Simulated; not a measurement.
# LiF (Griceite, Fm-3m): optical mode 3 T1u, moving along [001] against strain, fitted and tested on a withheld row

System: LiF (Griceite, Fm-3m), 1 Li and 1 F in the cell. From the study “LiF (Griceite, Fm-3m): modes against uniaxial strain along [110]”.

Method: DFT PBE, scalar-relativistic, plane waves, PAW; PAW set soft_1. Settings shared by all rows: cutoff 420 eV. These are harmonic frequencies at zero temperature: anharmonic shifts, linewidths and thermal expansion are left out. Only the zone centre was solved, so an instability at another wavevector cannot show here.

Without the LO-TO term; optical modes are counted from below at rest and tracked from member to member by their patterns, and modes that stay within 0.3 cm⁻¹ of each other stand once; labels, where given, are those at rest; the edges not held and the atoms are relaxed in each cell.

Results; the value marked ? is withheld:

```
strain (%)  optical mode 3 T1u, moving along [001] (cm⁻¹)
        -4                                          207.4
        -3                                          222.6
        -2                                          237.4
        -1                                          251.8
         0                                          265.8
         1                                          279.5
         2                                              ?
         3                                          306.5
         4                                          319.7
```

**Question.** Choose a law, fit it, and give the withheld optical mode 3 T1u, moving along [001] (strain = 2 %).

**Law.** A mode that keeps its pattern shifts smoothly with strain, linearly at first; a cubic holds the slope and its change. In symbols, ω = c0 + c1 x + c2 x² + c3 x³, x in %, with optical mode 3 T1u, moving along [001] in cm⁻¹.

**Fit.** Least squares on 8 rows gives c0 = 265.799, c1 = 13.883, c2 = -0.14012 and c3 = 0.0098598.

```
strain (%)  computed     fit  computed − fit
        -4     207.4  207.39            0.01
        -3     222.6  222.62           -0.02
        -2     237.4  237.39            0.01
        -1     251.8  251.77            0.03
         0     265.8  265.80            0.00
         1     279.5  279.55           -0.05
         3     306.5  306.45            0.05
         4     319.7  319.72           -0.02
```

At zero strain the mode shifts by 13.9 cm⁻¹, or 5.22 %, for each percent of strain.

**Prediction.** At strain = 2 % the law predicts 293.08 cm⁻¹. The computed value is 293.1 cm⁻¹, within one unit of its last digit of the prediction. The row lies between fitted rows, so this is an interpolation. The miss is of the size of the rounding of the printed values.

Measured cost of this study's runs, whether or not they are used above (PBE, LiF, 2 atoms, cutoff 420 eV), all on 4 threads of Intel Xeon at 2.70GHz, shared host:

| run | k-mesh | runs | wall time |
| --- | --- | --- | --- |
| cell relaxation | 10×10×10 | 1 | 2.3 s |
| cell relaxation | 12×12×12 | 9 | 1.7 to 8.1 s each |
| DFPT phonons | 12×12×12 | 9 | 4.4 to 9 s each |

[Logs are printed without paths, hosts, clocks, repeated set-up lines and the standing remarks that a program may print on its own settings, such as how far it seeks lower states.]

[Hosts, paths, dates, database ids (printed as entryN), source tags and the programs' standing remarks are cut or masked in the printed files.]
